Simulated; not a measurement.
# GdB6: parallel and opposed starts

Wanted: the moments of GdB6 and the energy of each order that was tried.

Program: an electronic-structure code. Level of theory: PBEsol with U = 6 eV on Gd f; plane-wave spin-polarised DFT, collinear, default PAW files, self-consistent single point. Results are calculated unless marked as measured.

**1. Set-up**

Symmetry: Pm-3m, No. 221, cubic system. Conventional cell: a = 4.112 Å, b = 4.112 Å, c = 4.112 Å, α = 90.00°, β = 90.00°, γ = 90.00°. Nearest to Gd lie 24 B at 3.03 Å. Nearest to B lie 6 B at 1.70 to 2.41 Å and 4 Gd at 3.03 Å. Farther neighbours are not listed.

**2. Start 1: ferro +**

A self-consistent run from these starting moments shows which magnetic state they lead to.

All moments start parallel, the simplest order.

File input.yaml:

```yaml
crystal:
  lattice:
    - [4.112, 0.0, 0.0]
    - [0.0, 4.112, 0.0]
    - [0.0, 0.0, 4.112]
  atoms:
    - { symbol: Gd, position: [0.0, 0.0, 0.0], spin: 7.0 }
    - { symbol: B, position: [0.207, 0.5, 0.5] }
    - { symbol: B, position: [0.5, 0.207, 0.5] }
    - { symbol: B, position: [0.793, 0.5, 0.5] }
    - { symbol: B, position: [0.5, 0.793, 0.5] }
    - { symbol: B, position: [0.5, 0.5, 0.207] }
    - { symbol: B, position: [0.5, 0.5, 0.793] }
magnetization:
  spin_polarized: true
kpoints:
  mp_grid: { grid: [10, 10, 10] }
hamiltonian:
  xc: pbesol
  hubbard: { sites: [{ species: Gd, l: f, u_eff: 6.0 }] }
scf:
  occupations: { method: fermi_dirac, width: 0.05 }
  lower_state_search: "off"
checkpoint:
  write: ground.run
  compress: false
  write_wavefunctions: false
  write_every: 100000
```

On the command line:

```sh
> dft run input.yaml --threads 8 --pin off --max-ram 15360MiB --backend cpu --events-out ev --progress --plain --runs-dir out
```

Numbers of over 12 decimals in the logs are rounded to 6 here.

The program printed:

```text
Gd: projections on atomic orbitals take those of the free atom [Kr 4d10] 4f7 5s2 5p6 5d1 6s2, of charge +0.00 (hamiltonian.pseudopotentials.projection_atoms); the dataset's partial waves leave at most 2.5e-4 of an orbital's norm unspanned inside its sphere
B: projections on atomic orbitals take those of the free atom [He] 2s2 2p1, of charge +0.00 (hamiltonian.pseudopotentials.projection_atoms); the dataset's partial waves leave at most 3.0e-9 of an orbital's norm unspanned inside its sphere
Engine: dft, aarch64-unknown-linux-gnu
Pseudopotentials: kind: paw
Pseudopotential: Gd, paw, valence charge 18, recommended cutoff 420 eV (normal), Gd.paw
Pseudopotential: B, paw, valence charge 3, recommended cutoff 420 eV (normal), B.paw
Functional definition: PBEsol
  exchange = pbesol_x
  correlation = pbesol_c
Crystal: 7 atoms, lattice volume = 69.528 Å³
Basis set: ecut = 420 eV, 1357 PW (Γ)
Bands: 29, of which v1, the nominal top of the filled ones, is band 18 counted from 1 (17 counted from 0)
Symmetry: 48 space group operations
Space group: Pm-3m (ITA 221), of the structure as read, at distance tolerance 4.1e-5 Å
Magnetic group: BNS 221.92 (UNI 1594), of the structure as read, at distance tolerance 4.1e-5 Å
k-points: 56 of 1000
Non-local potential: Gd, projectors of the file, l = 0: 3, l = 1: 2, l = 2: 2, l = 3: 3
Non-local potential: B, projectors of the file, l = 0: 2, l = 1: 2, l = 2: 1
PAW form: soft (Blöchl's): semilocal exchange-correlation on the pseudo side does not see the compensation charge
PAW frozen core: Gd, regenerated for the run's functional, and the local potential with it (the file was generated under x = pbe(κ = 0.804, μ = 0.219515), c = pbe(β = 0.066725))
PAW frozen core: B, regenerated for the run's functional, and the local potential with it (the file was generated under x = pbe(κ = 0.804, μ = 0.219515), c = pbe(β = 0.066725))
PAW one-centre angular grid: Gd, 590 points (default); XC on 64 Gauss nodes
PAW one-centre angular grid: B, 110 points (default); XC on 64 Gauss nodes
Initial density: superposition of atomic densities (chi_scale 0.1, normalization cell, long waves kept (reshape's long-wave potential 0.00 eV rms))
Starting moments: Σ|m| = 7 μB on 1 of 7 sites
Initial wavefunctions: pseudopotential atomic-orbital guess
Functional: x = pbesol(κ = 0.804, μ = 0.123457), c = pbesol(β = 0.046)
SCF iter   1: F=—  HF=-10148.441404 eV  |F-HF|=—  |Δ(HF+E_count)|=         —  Δρ=2.10e-1 (↑1.68e-1 ↓2.10e-1)  dr2=1.46e1  dr2_m=2.16e1  M=7.212 μB ∫|m|=7.272 μB  β_m=1.00  ethr=3.10e-3  ⟨swp⟩=6.3  Hψ=15257  notcnv=0
preconditioner: auto → Kerker (q_TF=auto, 2.445 Å⁻¹)  [metal: Δε(μ)=0.033 eV  Ē_g=13.528 eV  σ=0.050 eV  W_gap=0.16  n_scr=18 (ndim 8)  ℏωp=26.0 eV  f_vac=0.000  D(μ)=0.72/eV (n_scr^D=0)]
spin=Collinear: Kerker preconditioning applied to the charge; magnetization (m = ρ↑ − ρ↓) channel mixes plain (no charge-response kernel on spin).
SCF iter   2: F=—  HF=-10142.866128 eV  |F-HF|=—  |Δ(HF+E_count)|=    5.58e0  Δρ=4.22e-2 (↑3.38e-2 ↓4.22e-2)  dr2=8.57e0  dr2_m=1.37e-1  M=7.095 μB ∫|m|=7.163 μB  β_m=1.00  ethr=3.10e-3  ⟨swp⟩=3.0  Hψ=7894  notcnv=0  defer=256
SCF iter   3: F=—  HF=-10143.131721 eV  |F-HF|=—  |Δ(HF+E_count)|=   2.66e-1  Δρ=1.03e-2 (↑8.96e-3 ↓1.03e-2)  dr2=1.79e-1  dr2_m=9.12e-4  M=7.028 μB ∫|m|=7.124 μB  β_m=0.30  ethr=3.10e-3  ⟨swp⟩=4.3  Hψ=8607  notcnv=0  defer=297
SCF iter   4: F=—  HF=-10144.928266 eV  |F-HF|=—  |Δ(HF+E_count)|=    1.80e0  Δρ=5.08e-3 (↑4.75e-3 ↓5.08e-3)  dr2=1.17e-1  dr2_m=2.92e-3  M=7.080 μB ∫|m|=7.161 μB  β_m=1.00  ethr=4.98e-4  ⟨swp⟩=3.8  Hψ=8503  notcnv=0  defer=239
SCF iter   5: F=—  HF=-10145.764249 eV  |F-HF|=—  |Δ(HF+E_count)|=   8.36e-1  Δρ=3.89e-3 (↑3.42e-3 ↓3.89e-3)  dr2=2.67e-2  dr2_m=6.40e-4  M=7.084 μB ∫|m|=7.167 μB  β_m=1.00  ethr=3.25e-4  ⟨swp⟩=3.5  Hψ=7182  notcnv=0  defer=234
SCF iter   6: F=—  HF=-10146.179320 eV  |F-HF|=—  |Δ(HF+E_count)|=   4.15e-1  Δρ=1.11e-3 (↑8.38e-4 ↓1.11e-3)  dr2=2.29e-3  dr2_m=2.61e-4  M=7.086 μB ∫|m|=7.166 μB  β_m=0.30  ethr=7.40e-5  ⟨swp⟩=2.5  Hψ=6280  notcnv=0  defer=233
Mixer restart at iter 6: flushing history
spin-set hold released at iteration 6 (site moments contracting): the magnetisation degrees of freedom join the quasi-Newton model from the next iteration; the mixer history was flushed
SCF iter   7: F=—  HF=-10146.372610 eV  |F-HF|=—  |Δ(HF+E_count)|=   1.93e-1  Δρ=1.24e-3 (↑6.47e-4 ↓1.24e-3)  dr2=1.42e-3  dr2_m=3.13e-4  M=7.087 μB ∫|m|=7.166 μB  β_m=0.65  ethr=6.36e-6  ⟨swp⟩=2.1  Hψ=5532  notcnv=0  defer=231
SCF iter   8: F=—  HF=-10146.567308 eV  |F-HF|=—  |Δ(HF+E_count)|=   1.95e-1  Δρ=1.38e-3 (↑1.38e-3 ↓2.80e-4)  dr2=1.52e-3  dr2_m=2.69e-4  M=7.094 μB ∫|m|=7.169 μB  β_m=0.58  ethr=3.96e-6  ⟨swp⟩=2.5  Hψ=6472  notcnv=0  defer=231
SCF iter   9: F=—  HF=-10146.566346 eV  |F-HF|=—  |Δ(HF+E_count)|=   9.62e-4  Δρ=3.78e-4 (↑3.78e-4 ↓2.45e-4)  dr2=8.64e-5  dr2_m=5.07e-5  M=7.094 μB ∫|m|=7.170 μB  β_m=0.79  ethr=3.96e-6  ⟨swp⟩=2.1  Hψ=5526  notcnv=0  defer=233
SCF iter  10: F=—  HF=-10146.566388 eV  |F-HF|=—  |Δ(HF+E_count)|=   4.14e-5  Δρ=1.38e-4 (↑1.38e-4 ↓8.09e-5)  dr2=2.49e-5  dr2_m=3.98e-6  M=7.095 μB ∫|m|=7.171 μB  β_m=0.89  ethr=2.40e-7  ⟨swp⟩=2.0  Hψ=4512  notcnv=0  defer=231
SCF iter  11: F=—  HF=-10146.566384 eV  |F-HF|=—  |Δ(HF+E_count)|=   4.04e-6  Δρ=1.67e-5 (↑1.56e-5 ↓1.67e-5)  dr2=9.59e-7  dr2_m=3.69e-8  M=7.095 μB ∫|m|=7.172 μB  β_m=0.95  ethr=6.91e-8  ⟨swp⟩=2.1  Hψ=3872  notcnv=0  defer=231
SCF iter  12: F=-10146.566384 eV  HF=-10146.566384 eV  |F-HF|=9.15e-9  |Δ(HF+E_count)|=   2.09e-7  Δρ=6.01e-6 (↑3.44e-6 ↓6.01e-6)  dr2=4.15e-8  dr2_m=4.77e-9  M=7.095 μB ∫|m|=7.172 μB  ethr=2.78e-10  ⟨swp⟩=1.3  Hψ=8650  notcnv=0
SCF 1 converged in 12 iterations: F = -10146.566384 eV  dr2 = 4.15e-8
  greatest PAW one-centre occupation: 0.998 electrons in one spin orbital (limit 2), on the Gd atom at site 0 (counted from 0), in its partial waves of l = 0
SCF converged after 12 iterations
Magnetization: 7.0953 μB (21.5477 up, 14.4523 down)
Absolute magnetization: 7.1721 μB (∫|ρ↑−ρ↓|, with the PAW one-centre terms)
Spin contamination: 0.0125 ħ² per cell (⟨S²⟩ above its minimum at these occupations)
Per-site moments (μB) at R_I (Å): [(7.039751, 1.249731), (-0.0036444, 0.702227), (-0.0036444, 0.702227), (-0.0036444, 0.702227), (-0.0036444, 0.702227), (-0.0036444, 0.702227), (-0.0036444, 0.702227)]
Free energy (F): -10146.566384 eV
Harris-Foulkes:  -10146.566384 eV  (|F-HF|=9.15e-9)
Internal energy: -10146.559946 eV  (E = F + TS)
E sigma→0 (E₀):  -10146.563165 eV
Entropy (-TS):   -0.006438 eV (-0.920 meV/atom)
Fermi energy:    12.694835 eV
--- Per-component energies (eV) ---
  E_band       = 17.680406
  E_kinetic    = 707.759356
  E_local      = -2227.269424  (includes V_loc(G=0)·N_el)
  E_nonlocal   = 358.668114
  E_hartree    = 903.053379
  E_xc         = -427.748398
  E_vxc        = -486.314366  (∫ρ·V_xc dr)
  E_hubbard    = 0.135107  (on-site DFT+U / exact-exchange correction)
  E_vhub       = -20.845421  (the Hubbard potential's part of the band-sum identity)
  E_paw        = -6798.967180  (= ΣΔE_a)
  E_vpaw       = -120.423754  (= ΣTr[D̂ρ^β])
  E_aug_tail   = -0.000017  (compensation charges beyond the density's cutoff)
  E_ewald      = -2662.940319
  E_core_change = 0.749436  (= ΣΔE_core)
  E_smearing   = -0.006438  (= −TS)
  E_closure    = 0.000000  (closes the sum)
  Σ components = -10146.566384   (vs F -10146.566384, Δ=0.00e0)
Occupation matrices written to <dir>
```

Elapsed: 4.6 s, on 8 threads of Arm Neoverse V1, shared host; peak memory 0.58 GiB.

Site moment by atom:

```
atom  site moment (μB)
 Gd1              7.04
  B2              0.00
  B3              0.00
  B4              0.00
  B5              0.00
  B6              0.00
  B7              0.00
```

The run ends ferromagnetic, with moments up to 7.04 μB.

**3. Order 2, typed as antiferro q=(0,1/2,1/2) +−**

Wavevectors q are in fractions of the reciprocal vectors of the first cell as typed.

Opposed moments come next; the k mesh has the same density, so that energies compare.

The cell is doubled to 14 atoms to hold this order.

input.yaml, the sections that differ from step 2:

```yaml
crystal:
  lattice:
    - [4.112, 0.0, 0.0]
    - [0.0, 8.224, 0.0]
    - [0.0, 4.112, 4.112]
  atoms:
    - { symbol: Gd, position: [0.0, 0.0, 0.0], spin: 7.0 }
    - { symbol: Gd, position: [0.0, 0.5, 0.0], spin: -7.0 }
    - { symbol: B, position: [0.207, 0.0, 0.5] }
    - { symbol: B, position: [0.207, 0.5, 0.5] }
    - { symbol: B, position: [0.5, 0.8535, 0.5] }
    - { symbol: B, position: [0.5, 0.3535, 0.5] }
    - { symbol: B, position: [0.793, 0.0, 0.5] }
    - { symbol: B, position: [0.793, 0.5, 0.5] }
    - { symbol: B, position: [0.5, 0.1465, 0.5] }
    - { symbol: B, position: [0.5, 0.6465, 0.5] }
    - { symbol: B, position: [0.5, 0.1465, 0.207] }
    - { symbol: B, position: [0.5, 0.6465, 0.207] }
    - { symbol: B, position: [0.5, 0.8535, 0.793] }
    - { symbol: B, position: [0.5, 0.3535, 0.793] }
kpoints:
  mp_grid: { grid: [10, 5, 10] }
# magnetization, hamiltonian, scf, checkpoint: as in step 2
```

The program printed:

```text
[...]
Crystal: 14 atoms, lattice volume = 139.056 Å³
Basis set: ecut = 420 eV, 2713 PW (Γ)
Bands: 57, of which v1, the nominal top of the filled ones, is band 36 counted from 1 (35 counted from 0)
Symmetry: 16 space group operations
[...]
k-points: 72 of 500
[...]
Starting moments: Σ|m| = 14 μB on 2 of 14 sites
Starting magnetic order: antiferromagnet; a translation exchanges its spin sublattices: spin-degenerate at every k-point
[...]
SCF iter   1: F=—  HF=-20296.955303 eV  |F-HF|=—  |Δ(HF+E_count)|=         —  Δρ=1.90e-1 (↑1.90e-1 ↓1.90e-1)  dr2=2.92e1  dr2_m=4.32e1  M=0.000 μB ∫|m|=14.412 μB  β_m=1.00  ethr=3.10e-3  ⟨swp⟩=6.1  Hψ=17946  notcnv=0  defer=144
[...]
SCF iter  12: F=-20293.152070 eV  HF=-20293.152070 eV  |F-HF|=9.08e-9  |Δ(HF+E_count)|=   4.72e-7  Δρ=5.07e-6 (↑5.07e-6 ↓5.07e-6)  dr2=8.50e-8  dr2_m=1.03e-8  M=0.000 μB ∫|m|=14.398 μB  ethr=1.39e-10  ⟨swp⟩=2.0  Hψ=11330  notcnv=0
SCF 1 converged in 12 iterations: F = -20293.152070 eV  dr2 = 8.50e-8
[...]
SCF converged after 12 iterations
Magnetization: 0.0000 μB (36.0000 up, 36.0000 down)
Absolute magnetization: 14.3997 μB (∫|ρ↑−ρ↓|, with the PAW one-centre terms)
[...]
Per-site moments (μB) at R_I (Å): [(7.058076, 1.249731), (-7.058076, 1.249731), (-6.555357270360677e-17, 0.702227), (3.9854784220793937e-17, 0.702227), (2.3276289112220407e-17, 0.702227), (-3.4127482686793273e-17, 0.702227), (-7.652949606726469e-17, 0.702227), (7.056689906437512e-17, 0.702227), (1.0271589105834464e-16, 0.702227), (-3.565029640488598e-17, 0.702227), (-2.0824991133885571e-16, 0.702227), (1.9009192977055936e-16, 0.702227), (-5.480358775952002e-17, 0.702227), (1.722797470248353e-16, 0.702227)]
Free energy (F): -20293.152070 eV
[...]
Internal energy: -20293.137269 eV  (E = F + TS)
E sigma→0 (E₀):  -20293.144669 eV
Entropy (-TS):   -0.014801 eV (-1.057 meV/atom)
Fermi energy:    12.660154 eV
[...]
Occupation matrices written to <dir>
```

It took 11 s on 8 threads; peak memory 1.5 GiB.

Site moment by atom:

```
atom  site moment (μB)
 Gd1              7.06
 Gd2             -7.06
  B3              0.00
  B4              0.00
  B5              0.00
  B6              0.00
  B7              0.00
  B8              0.00
  B9              0.00
 B10              0.00
 B11              0.00
 B12              0.00
 B13              0.00
 B14              0.00
```

The run ends antiferromagnetic, with moments up to 7.06 μB, 1.38 meV an atom below the first run in free energy.

**4. Run 3 (antiferro q=(1/2,1/2,1/2) +−)**

A self-consistent run from these starting moments shows which magnetic state they lead to.

The cell is doubled to 14 atoms to hold this order.

This run holds the same structure in another cell (a 4.112 → 8.224 Å, b 8.224 → 5.815 Å, α 45.0 → 60.0°, β 90.0 → 45.0°, γ 90.0 → 45.0°).

input.yaml, the sections that differ from step 3:

```yaml
crystal:
  lattice:
    - [8.224, 0.0, 0.0]
    - [4.112, 4.112, 0.0]
    - [4.112, 0.0, 4.112]
  atoms:
    - { symbol: Gd, position: [0.0, 0.0, 0.0], spin: 7.0 }
    - { symbol: Gd, position: [0.5, 0.0, 0.0], spin: -7.0 }
    - { symbol: B, position: [0.6035, 0.5, 0.5] }
    - { symbol: B, position: [0.1035, 0.5, 0.5] }
    - { symbol: B, position: [0.8965, 0.207, 0.5] }
    - { symbol: B, position: [0.3965, 0.207, 0.5] }
    - { symbol: B, position: [0.8965, 0.5, 0.5] }
    - { symbol: B, position: [0.3965, 0.5, 0.5] }
    - { symbol: B, position: [0.6035, 0.793, 0.5] }
    - { symbol: B, position: [0.1035, 0.793, 0.5] }
    - { symbol: B, position: [0.8965, 0.5, 0.207] }
    - { symbol: B, position: [0.3965, 0.5, 0.207] }
    - { symbol: B, position: [0.6035, 0.5, 0.793] }
    - { symbol: B, position: [0.1035, 0.5, 0.793] }
kpoints:
  mp_grid: { grid: [5, 10, 10] }
# magnetization, hamiltonian, scf, checkpoint: as in step 3
```

The program printed:

```text
[...]
Crystal: 14 atoms, lattice volume = 139.056 Å³
Basis set: ecut = 420 eV, 2733 PW (Γ)
Bands: 57, of which v1, the nominal top of the filled ones, is band 36 counted from 1 (35 counted from 0)
[... 1 set-up line left out ...]
[...]
k-points: 28 of 500
[...]
Starting moments: Σ|m| = 14 μB on 2 of 14 sites
[...]
Free energy (F): -20293.145809 eV
[...]
Internal energy: -20293.131535 eV  (E = F + TS)
E sigma→0 (E₀):  -20293.138672 eV
Entropy (-TS):   -0.014274 eV (-1.020 meV/atom)
Fermi energy:    12.682980 eV
[...]
Occupation matrices written to <dir>
[key lines of the parts left out:]
SCF converged after 12 iterations
Magnetization: 0.0000 μB (36.0000 up, 36.0000 down)
```

The job ended after 4.6 s (8 threads; peak memory 1 GiB; 30 s of CPU time).

Site moment by atom:

(Unchanged from step 3.)

The run ends antiferromagnetic, with moments up to 7.06 μB, 0.932 meV an atom below the first run in free energy.

**5. Order 4, typed as antiferro q=(0,0,1/2) +−**

The cell is doubled to 14 atoms to hold this order.

This run holds the same structure in another cell (a 8.224 → 4.112 Å, b 5.815 → 4.112 Å, c 5.815 → 8.224 Å, α 60.0 → 90.0°, β 45.0 → 90.0°, γ 45.0 → 90.0°).

input.yaml, the sections that differ from step 4:

```yaml
crystal:
  lattice:
    - [4.112, 0.0, 0.0]
    - [0.0, 4.112, 0.0]
    - [0.0, 0.0, 8.224]
  atoms:
    - { symbol: Gd, position: [0.0, 0.0, 0.0], spin: 7.0 }
    - { symbol: Gd, position: [0.0, 0.0, 0.5], spin: -7.0 }
    - { symbol: B, position: [0.207, 0.5, 0.25] }
    - { symbol: B, position: [0.207, 0.5, 0.75] }
    - { symbol: B, position: [0.5, 0.207, 0.25] }
    - { symbol: B, position: [0.5, 0.207, 0.75] }
    - { symbol: B, position: [0.793, 0.5, 0.25] }
    - { symbol: B, position: [0.793, 0.5, 0.75] }
    - { symbol: B, position: [0.5, 0.793, 0.25] }
    - { symbol: B, position: [0.5, 0.793, 0.75] }
    - { symbol: B, position: [0.5, 0.5, 0.1035] }
    - { symbol: B, position: [0.5, 0.5, 0.6035] }
    - { symbol: B, position: [0.5, 0.5, 0.3965] }
    - { symbol: B, position: [0.5, 0.5, 0.8965] }
kpoints:
  mp_grid: { grid: [10, 10, 5] }
# magnetization, hamiltonian, scf, checkpoint: as in step 4
```

The program printed:

```text
[...]
Crystal: 14 atoms, lattice volume = 139.056 Å³
Basis set: ecut = 420 eV, 2699 PW (Γ)
Bands: 57, of which v1, the nominal top of the filled ones, is band 36 counted from 1 (35 counted from 0)
[... 1 set-up line left out ...]
[...]
k-points: 63 of 500
[...]
Starting moments: Σ|m| = 14 μB on 2 of 14 sites
[...]
Free energy (F): -20293.147286 eV
[...]
Internal energy: -20293.133743 eV  (E = F + TS)
E sigma→0 (E₀):  -20293.140515 eV
Entropy (-TS):   -0.013544 eV (-0.967 meV/atom)
Fermi energy:    12.695053 eV
[...]
Occupation matrices written to <dir>
[key lines of the parts left out:]
SCF converged after 12 iterations
Magnetization: 0.0000 μB (36.0000 up, 36.0000 down)
```

It took 9.8 s on 8 threads; peak memory 1.4 GiB.

The run ends antiferromagnetic, with moments up to 7.06 μB, 1.04 meV an atom below the first run in free energy.

**6. Energies of the orders**

Lowest of the starts tried; no proof of the ground state. Ranking, by row:

```
                 typed order        final state  order kept  energy over the lowest (meV an atom)  energy (meV a magnetic atom)  largest moment (μB)  net moment (μB a cell)  atoms
  antiferro q=(0,1/2,1/2) +-  antiferromagnetic         yes                                     0                             0                7.058                       0     14
    antiferro q=(0,0,1/2) +-  antiferromagnetic         yes                                 0.342                         2.392                7.062                       0     14
antiferro q=(1/2,1/2,1/2) +-  antiferromagnetic         yes                                 0.447                          3.13                7.058                       0     14
                     ferro +      ferromagnetic         yes                                 1.379                         9.651                 7.04                   7.095      7
```

**7. Against a Heisenberg model**

Couplings from a run on the lowest state (constrained moments), for some of the shells:

```
 pair  distance (Å)  mean J (meV)  range within the shell (meV)
Gd–Gd          4.11        -0.791                         0.034
Gd–Gd          5.82        -0.451                         0.014
Gd–Gd          7.12        0.0800                             0
Gd–Gd          8.22         0.207                         0.029
Gd–Gd          9.19        0.0798                             0
```

With E = −Σ J e·e over ordered pairs, summed pair by pair out to 10.07 Å, the orders cost (meV a magnetic atom):

```
                 typed order  self-consistent  from the couplings
  antiferro q=(0,1/2,1/2) +-              0.0                 0.0
    antiferro q=(0,0,1/2) +-              2.4                 3.3
antiferro q=(1/2,1/2,1/2) +-              3.1                 5.8
                     ferro +              9.7                10.2
```

**8. Summary of results**

```json
{
 "lowest state found": "antiferromagnetic (typed antiferro q=(0,1/2,1/2) +−)",
 "largest site moment in that state": "7.06 μB",
 "net moment a cell in that state": "0 μB",
 "next state": "antiferromagnetic, 2.39 meV a magnetic atom higher"
}
```

In words: Of the runs that finished, the antiferromagnetic state from the start «antiferro q=(0,1/2,1/2) +−» lies lowest, with moments up to 7.06 μB, 2.4 meV a magnetic atom below the next, another antiferromagnetic state. The moments on Gd change by no more than 1 % between the orders, so they keep their size. A coupling run on the lowest state with moments reads a negative rotation (-3.3 meV a cell at q = (0.00, 0.00, 0.10) of its cell, a point of a coarse mesh), so another order, collinear or not, may lie lower; for orders in the ranking the self-consistent energies outweigh this reading. The couplings rank the orders as the self-consistent runs do; the largest miss is 2.65 meV, on an order at 3.13 meV.

What this leaves open: Only free energies at a smearing of 0.05 eV are compared; with states at the Fermi level the differences shift at zero width. Only the starts of this study were tried, which is no proof of the ground state: further patterns and wavevectors are not in the ranking. The cell is a database entry; whether it is the phase that this substance takes at low temperature was not checked, so the results belong to this structure alone. The program's own search for lower states was off in the run that this rests on. The 4f shell is half filled, so it carries no orbital moment to first order.

[Logs and program files are shortened in this print: banners, set-up blocks, solver, clock and traceback lines can be left out without a mark of their own.]

[Logs are printed without paths, hosts, clocks, repeated set-up lines and the standing remarks that a program may print on its own settings, such as how far it seeks lower states.]

[Hosts, paths, dates, database ids (printed as entryN), source tags and the programs' standing remarks are cut or masked in the printed files.]

[Where a cell is said to come from a database of computed structures, the database is the Materials Project.]
